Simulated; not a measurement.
# Formation energy and levels of the vacancy V_Cl in ThCl4 (I4_1/amd)

Charge states of V_Cl in ThCl4 (I4_1/amd), set against the band edges. Model: a cell of 80 host atoms with 1 Cl taken out.

Method: place-levels on PBEsol runs: charge-transition levels and formation energies with image-charge correction and potential alignment at the atomic sites; PAW set soft_1.

**1. Set-up**

The cell holds 79 atoms: 16 Th and 63 Cl. Cell: a = 14.105 Å, b = 14.105 Å, c = 14.105 Å, α = 106.4°, β = 106.4°, γ = 115.8°. It derives from ThCl4 (space group I4_1/amd). Nearest the centre at fractional (0.621, 0.463, 0.657): Th71 at 2.71 Å, Th70 at 2.89 Å, Cl58 at 3.13 Å, Cl75 at 3.16 Å, Cl54 at 3.46 Å, Cl57 at 3.46 Å, Cl10 at 3.61 Å, Cl14 at 3.61 Å.

Structure file:

```xyz
79
Lattice="-8.4479 8.4479 7.4973 8.4479 -8.4479 7.4973 8.4479 8.4479 -7.4973" Properties=species:S:1:pos:R:3 pbc="T T T"
Th    0.0000    4.2239    1.8743
Th    0.0000    0.0000    0.0000
Cl    4.2239   -1.5671    3.2005
Cl    1.5671    0.0000    5.0748
Cl    2.6568    0.0000    0.5482
Cl    0.0000    1.5671    2.4225
Cl    4.2239    2.6568   -1.3261
Cl    5.7911    0.0000    0.5482
Cl    4.2239    1.5671    3.2005
Cl    2.6568    4.2239    1.3261
Th    4.2239    8.4479   -1.8743
Th    4.2239    4.2239   -3.7487
Cl    8.4479    2.6568   -0.5482
Cl    5.7911    4.2239    1.3261
Cl    6.8807    4.2239   -3.2005
Cl    4.2239    5.7911   -1.3261
Cl    8.4479    6.8807   -5.0748
Cl   10.0150    4.2239   -3.2005
Cl    8.4479    5.7911   -0.5482
Cl    6.8807    8.4479   -2.4225
Th    4.2239    0.0000    5.6230
Th    4.2239   -4.2239    3.7487
Cl    8.4479   -5.7911    6.9491
Cl    5.7911   -4.2239    8.8235
Cl    6.8807   -4.2239    4.2969
Cl    4.2239   -2.6568    6.1712
Cl    8.4479   -1.5671    2.4225
Cl   10.0150   -4.2239    4.2969
Cl    8.4479   -2.6568    6.9491
Cl    6.8807    0.0000    5.0748
Th    8.4479    4.2239    1.8743
Th    8.4479    0.0000    0.0000
Cl   12.6718   -1.5671    3.2005
Cl   10.0150    0.0000    5.0748
Cl   11.1046    0.0000    0.5482
Cl    8.4479    1.5671    2.4225
Cl   12.6718    2.6568   -1.3261
Cl   14.2389    0.0000    0.5482
Cl   12.6718    1.5671    3.2005
Cl   11.1046    4.2239    1.3261
Th   -4.2239    8.4479    5.6230
Th   -4.2239    4.2239    3.7487
Cl    0.0000    2.6568    6.9491
Cl   -2.6568    4.2239    8.8235
Cl   -1.5671    4.2239    4.2969
Cl   -4.2239    5.7911    6.1712
Cl    0.0000    6.8807    2.4225
Cl    1.5671    4.2239    4.2969
Cl    0.0000    5.7911    6.9491
Cl   -1.5671    8.4479    5.0748
Th    0.0000   12.6718    1.8743
Th    0.0000    8.4479    0.0000
Cl    1.5671    8.4479    5.0748
Cl    2.6568    8.4479    0.5482
Cl    0.0000   10.0150    2.4225
Cl    4.2239   11.1046   -1.3261
Cl    5.7911    8.4479    0.5482
Cl    4.2239   10.0150    3.2005
Cl    2.6568   12.6718    1.3261
Th    0.0000    4.2239    9.3717
Th    0.0000    0.0000    7.4973
Cl    4.2239   -1.5671   10.6978
Cl    1.5671    0.0000   12.5721
Cl    2.6568    0.0000    8.0455
Cl    0.0000    1.5671    9.9199
Cl    4.2239    2.6568    6.1712
Cl    5.7911    0.0000    8.0455
Cl    4.2239    1.5671   10.6978
Cl    2.6568    4.2239    8.8235
Th    4.2239    8.4479    5.6230
Th    4.2239    4.2239    3.7487
Cl    8.4479    2.6568    6.9491
Cl    5.7911    4.2239    8.8235
Cl    6.8807    4.2239    4.2969
Cl    4.2239    5.7911    6.1712
Cl    8.4479    6.8807    2.4225
Cl   10.0150    4.2239    4.2969
Cl    8.4479    5.7911    6.9491
Cl    6.8807    8.4479    5.0748
```

The host's dielectric constants go in as inputs: (4.05, 4.05, 3.65) for the electrons alone, (11.69, 11.69, 6.61) with the ions, from a response run on this crystal (DFPT, PBEsol) at that run's own cell.

The cell's shortest repeat is 14.1 Å.

**2. What was run first**

A transition level is the Fermi level at which two charge states cost the same, so each charge needs its own total energy, at its own relaxed structure.

Each atom starts 0.05 Å or so off its site in a random direction: a symmetric start keeps its symmetry, and would miss off-centre moves and Jahn–Teller distortions. Forces are taken at the zone centre alone. The cell holds 1 electron more than the neutral one, with a uniform background that keeps it neutral on the whole.

One of the inputs; charge, spin and start change from state to state.

Contents of qm1.relax/input.yaml:

```yaml
crystal:
  lattice:
    - [-4.22392626, 4.22392626, 3.74866518]
    - [4.22392626, -4.22392626, 3.74866518]
    - [4.22392626, 4.22392626, -3.74866518]
  atoms:
    - { symbol: Th, position: [0.75, 0.25, 0.5] }
    - { symbol: Th, position: [0.0, 0.0, 0.0] }
    - { symbol: Cl, position: [0.241373, 0.92688, 0.314493] }
    - { symbol: Cl, position: [0.67688, 0.862387, 0.185507] }
    - { symbol: Cl, position: [0.07312, 0.387613, 0.314493] }
    - { symbol: Cl, position: [0.508627, 0.32312, 0.185507] }
    - { symbol: Cl, position: [0.137613, 0.32312, 0.814493] }
    - { symbol: Cl, position: [0.07312, 0.758627, 0.685507] }
    - { symbol: Cl, position: [0.612387, 0.92688, 0.685507] }
    - { symbol: Cl, position: [0.67688, 0.491373, 0.814493] }
  supercell: [2, 2, 2]
  defects: [{ vacancy: 52 }]
total_charge: -1
basis:
  ecutwfc: 420
  xc_grid: 2
hamiltonian:
  xc: pbesol
  pseudopotentials: { kind: paw, paw: { folder: soft_1 }, xc_functional: pbe }
kpoints:
  mp_grid: { grid: [1, 1, 1] }
scf:
  occupations: { method: fixed }
  max_iter: 80
output:
  forces: true
  charged_corrections:
    epsilon: [4.05, 4.05, 3.65]
    static_epsilon: [11.69, 11.69, 6.61]
    defect_position: [0.620686, 0.46344, 0.657247]
relax:
  f_tol: 0.02
  max_steps: 60
  random_displacement: { amplitude: 0.05, seed: 6107 }
checkpoint:
  write: "../qm1.relax.run"
  compress: false
  write_wavefunctions: true
  write_every: 100000
```

Command:

```sh
dft run input.yaml --threads 4 --pin off --max-ram 17899MiB --backend cpu --events-out ev --progress --plain --runs-dir out
```

The energy is taken again at one point at (¼, ¼, ¼), on the same structure.

The run of this state that the levels use, under PBEsol:

Contents of qm1.semi/input.yaml:

```yaml
crystal:
  checkpoint: "../qm1.relax.run"
  host: checkpoint
total_charge: -1
basis:
  ecutwfc: 420
  xc_grid: 2
hamiltonian:
  xc: pbesol
  pseudopotentials: { kind: paw, paw: { folder: soft_1 }, xc_functional: pbe }
kpoints:
  mp_grid: { grid: [1, 1, 1], shift: [0.25, 0.25, 0.25] }
scf:
  occupations: { method: fixed }
  max_iter: 80
output:
  forces: true
  charged_corrections:
    epsilon: [4.05, 4.05, 3.65]
    static_epsilon: [11.69, 11.69, 6.61]
    defect_position: [0.620686, 0.46344, 0.657247]
  eigenvalues: true
  eigenstates: { localisation: true }
  populations: true
checkpoint:
  read: "../qm1.relax.run"
  write: "../qm1.semi.run"
  compress: false
  write_wavefunctions: false
  write_every: 100000
```

Relaxations under PBEsol at the zone centre alone; times on 4 threads of Arm Neoverse V2, shared host:

```csv
charge,moment (μB),occupations,outcome,steps,largest displacement against the far atoms (Å),time
−1,0,fixed,converged,8,0.27,3.7 min
0,1,fixed,converged,5,0.37,3.2 min
+1,0,fixed,converged,9,1.15,2.3 min
```

Single points under PBEsol at one point at (¼, ¼, ¼); times on 4 threads of Arm Neoverse V2, shared host:

```csv
charge,moment (μB),occupations,outcome,time
−1,0,fixed,converged,88 s
0,1,fixed,converged,2.9 min
+1,0,fixed,converged,61 s
```

Distances (Å) from the ideal centre to the nearest atoms after relaxation with PBEsol:

```csv
charge,moment (μB),1.,2.,3.,4.,5.,6.
−1,0,Th 2.71,Cl 2.90,Cl 3.03,Th 3.04,Cl 3.34,Cl 3.34
0,1,Th 2.77,Cl 2.79,Cl 3.02,Th 3.11,Cl 3.38,Cl 3.38
+1,0,Cl 2.03,Th 2.95,Cl 3.01,Th 3.32,Cl 3.38,Cl 3.38
```

**3. Levels against the band edges, PBEsol**

A charged cell interacts with its images and the background, and its potential has another zero than the host's. place-levels removes the first by a point-charge model, screened by the static dielectric constant since the ions have relaxed around the charge, and the second by comparing potentials at atoms far from the defect.

The host is a run of the defect-free crystal in the same cutoffs, grids and k-points, so that basis and sampling errors cancel in part in the differences. The host is run in a cell of 10 atoms on a matching mesh. Its band edges are searched through the zone by a band path, so the gap is smaller than, or equal to, that on the mesh. Chemical potentials are energies per atom of Cl (Cl2 molecule), run with the same functional and cutoff.

Contents of levels.semi.yaml:

```yaml
host:
  run: host.semi.run
states: [qm1.semi.run, q0_M1.semi.run, qp1.semi.run]
geometry_from:
  qm1.semi.run: qm1.relax.run
  q0_M1.semi.run: q0_M1.relax.run
  qp1.semi.run: qp1.relax.run
  host.semi.run: host.relax.run
chemical_potentials:
  Cl:
    energy: -1060.712045
    dataset: "<sha256 of the dataset>"
```

Command:

```sh
dft place-levels levels.semi.yaml -- --threads 4 --pin off --max-ram 17899MiB
```

Numbers of over 12 decimals in the logs are rounded to 6 here.

What it wrote:

```text
[... repeated set-up lines and file paths are left out, and long positions are rounded to six places ...]
(+1/0) 3.609 eV above the valence edge, 0.120 eV under the conduction edge
(0/-1) 3.808 eV above the valence edge (+3.974 eV without the band-filling correction), in the conduction band
formation energy of charge +1: +0.322 eV with the Fermi level at the valence edge
formation energy of charge 0: +3.931 eV with the Fermi level at the valence edge
formation energy of charge -1: +7.739 eV with the Fermi level at the valence edge
  edges by pbesol, gap 3.729 eV; the host is sampled to repeats of 22.59 Å
  the defect's cells are sampled to repeats of 22.59 Å, like sampling
  charge +1: -275994.6695 eV with its correction of +0.051 eV, at epsilon [11.69, 11.69, 6.61], aligned at sites: -0.1158 eV, mean over 29 atomic sites at or beyond 7.05 Å from the defect at [0.6207, 0.4634, 0.6572], with +0.000000 for the charge's moments [...]
  charge 0: +0.000 eV for its dipole among its images, +0.040 omitted
  charge -1: -275978.7478 eV with its correction of +0.149 eV, at epsilon [11.69, 11.69, 6.61], aligned at sites: +0.0178 eV, mean over 29 atomic sites at or beyond 7.05 Å from the defect at [0.6207, 0.4634, 0.6572], with +0.000000 for the charge's moments [...]
  of states[2] (qp1.semi.run): how wide its charge is, is not read beside other atoms or cores, and a band state would take no correction. [...]
  of states[1] (q0_M1.semi.run): its displacements don't fall off away from the defect: farther atoms stand 0.023 Å off the host's places. [...]
  of states[0] (qm1.semi.run): how wide its charge is, is not read beside other atoms or cores, and a band state would take no correction. [...]
```

It took 0.15 s on 4 threads of Arm Neoverse V2, shared host.

Levels between the charges placed, in eV above the valence top:

```csv
,gap (eV),(+1/0),(0/−1)
PBEsol,3.73,3.61,3.81
```

Corrections by state:

```csv
charge,moment (μB),image terms and alignment (eV),band filling (eV),ε used,"over the lowest of its charge, as the program ranks them, band filling apart (eV)"
+1,0.0,0.051,-,"principal values (6.61, 11.69, 11.69)",0.000
0,1.0,0.000,-,-,0.000
−1,0.0,0.149,-0.166,"principal values (6.61, 11.69, 11.69)",0.000
```

From the program's caveats on the states, each cut to its opening words:

- charge +1, −1: how wide its charge is, is not read beside other atoms or cores, and a band state would take no correction
- charge +1: its displacements don't fall off away from the defect: farther atoms stand 0.043 Å off the host's places
- charge 0 (1 μB): its displacements don't fall off away from the defect: farther atoms stand 0.023 Å off the host's places
- charge −1: a band-filling correction moves a carrier to the host's band edge, which changes its energy by -0.166 eV
- charge −1: its displacements don't fall off away from the defect: farther atoms stand 0.018 Å off the host's places

Chemical potentials of the elements' reference phases, run alike. Formation energy by charge state (elemental references; gap 3.73 eV):

```csv
charge,at valence top (eV),at conduction bottom (eV),correction included (eV)
+1,0.32,4.05,0.05
0,3.93,3.93,0.00
−1,7.74,4.01,-0.02
```

(Fermi level (eV), lowest formation energy (eV)): (0.00, 0.32), (0.34, 0.66), (0.68, 1.00), (1.02, 1.34), (1.35, 1.68), (1.69, 2.02), (2.04, 2.36), (2.37, 2.70), (2.71, 3.03), (3.05, 3.37), (3.39, 3.71), (3.73, 3.93)

Transition levels lie at 3.61 eV (+1/0) above the valence top.

**4. What came out**

```json
{
 "gap of the host": "3.73 eV (PBEsol)",
 "level (plus 1/0)": "3.61 eV above the valence top",
 "level (0/minus 1)": "3.81 eV above the valence top, past the conduction bottom (3.97 eV above the valence top without the band-filling term)",
 "lowest of the charges placed, just above the valence top (0.02 eV)": "+1",
 "lowest of the charges placed, just below the conduction bottom (0.02 eV)": "0",
 "lowest formation energy at mid-gap of the charges run, elemental references": "2.19 eV"
}
```

What this shows: Of the charges placed (−1, 0 and +1), the lowest changes at 3.61 eV (+1/0) above the valence top, in a gap of 3.73 eV. (+1/0) lies 0.12 eV from a band edge, less than the doubt on such levels. Charges above +1 were not placed, so these runs say nothing of levels that involve them. States placed: +1 at 0 μB; 0 at 1 μB; −1 at 0 μB. Other spin states or structures, where not listed, weren't placed. The program finds carriers beyond a band edge of the host and adds a band-filling term at charge −1 (-0.17 eV); steps to such a charge show no bound level, and a defect level inside a band would be read the same way. Charge −1 ran without spin polarisation alone, with filled and empty levels under 1 eV apart; a triplet, if lower, would move its levels. Keep in mind: one k-point off the zone centre stands for the whole zone; PBEsol makes the gap too small and tends to spread out bound carriers; where a gas molecule sets a chemical potential or the host's formation energy, its binding is uncorrected; spin–orbit coupling, which can matter with heavy atoms, is left out.

[Logs are printed without paths, hosts, clocks, repeated set-up lines and the standing remarks that a program may print on its own settings, such as how far it seeks lower states.]

[Hosts, paths, dates, database ids (printed as entryN), source tags and the programs' standing remarks are cut or masked in the printed files.]

[Where a table of states has a column of steps, it counts the stored structures, which are thinned; the runs took as many ionic steps or more.]

[A defect's name tells the site on which it was built; relaxed atoms can leave that site.]

[For some hosts the program warned that the k-mesh of the response run may be too coarse for force constants and the static dielectric constant; such warnings are not shown here.]
